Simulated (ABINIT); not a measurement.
CdS (Hawleyite), treated twice.

```xyz
2
Lattice="0.0000 2.9165 2.9165 2.9165 0.0000 2.9165 2.9165 2.9165 0.0000" Properties=species:S:1:pos:R:3 pbc="T T T"
Cd    0.0000    0.0000    0.0000
S     1.4582    1.4583    1.4582
```

The cell and positions come from the Crystallography Open Database and are kept as given unless a step says otherwise.

The first (ABINIT, G0W0 on PBE, norm-conserving files, 4×4×4 mesh, 142 bands, screening to 163.3 eV, Godby-Needs plasmon pole) moved the gap on the mesh from 1.14 eV to 2.10 eV.

Q: What gap does the second give (ABINIT, evGW on PBE, norm-conserving files, 4×4×4 mesh, 142 bands, screening to 163.3 eV, Godby-Needs plasmon pole, carried to self-consistency)?

2.55 eV, that is +0.45 eV from the first. Updating W too weakens the screening and widens the gap further.

The 4×4×4 mesh is coarse for this cell, which bears on the long-range parts of exchange and screening.

In the updated screening the q = 0 part is built from Kohn-Sham bands under a rigid shift, the other q from the quasiparticle levels.

Measured cost of this study's runs, whether or not they are used above (ABINIT, PBE, CdS, 2 atoms, cutoff 47 Ha), all on 8 MPI ranks of AMD EPYC 9R45 (Zen 5), shared host:

| run | k-mesh | bands | screening cutoff | frequencies | runs | wall time |
| --- | --- | --- | --- | --- | --- | --- |
| SCF | 6×6×6 | – | – | – | 1 | 5.7 s |
| states at fixed density | 4×4×4 | 150 | – | – | 1 | 35 s |
| screening | 4×4×4 | 142 | 6 Ha | plasmon pole | 1 | 14 s |
| G0W0 self-energy | 4×4×4 | 142 | 6 Ha | plasmon pole | 1 | 4.1 s |
| screening, one cycle | 4×4×4 | 142 | 6 Ha | plasmon pole | 6 | 3.6 to 12 s each |
| evGW self-energy, one cycle | 4×4×4 | 142 | 6 Ha | plasmon pole | 3 | 1.7 min each |

Each time is that of one step. Some steps read the files of earlier runs, which need not all be listed here.

[Paths, hosts, dates, memory and timing lines, banners, echoed tables and standing remarks are left out of the program output.]

[Logs are printed without paths, hosts, clocks, repeated set-up lines and the standing remarks that a program may print on its own settings, such as how far it seeks lower states.]

[Runs of the session that timed out or met a known fault of the program may be left out.]

[Hosts, paths, dates, database ids (printed as entryN), source tags and the programs' standing remarks are cut or masked in the printed files.]

[G0W0 gaps are taken among the corrected bands and points alone; a level outside them can change the order at an edge.]

[Where the unnamed code stands beside ABINIT at settings called matched, ABINIT's density can come from a denser mesh and the files from another edition; pairs whose starting gaps differed by over 0.03 eV were left out, so agreement reads better than it is.]
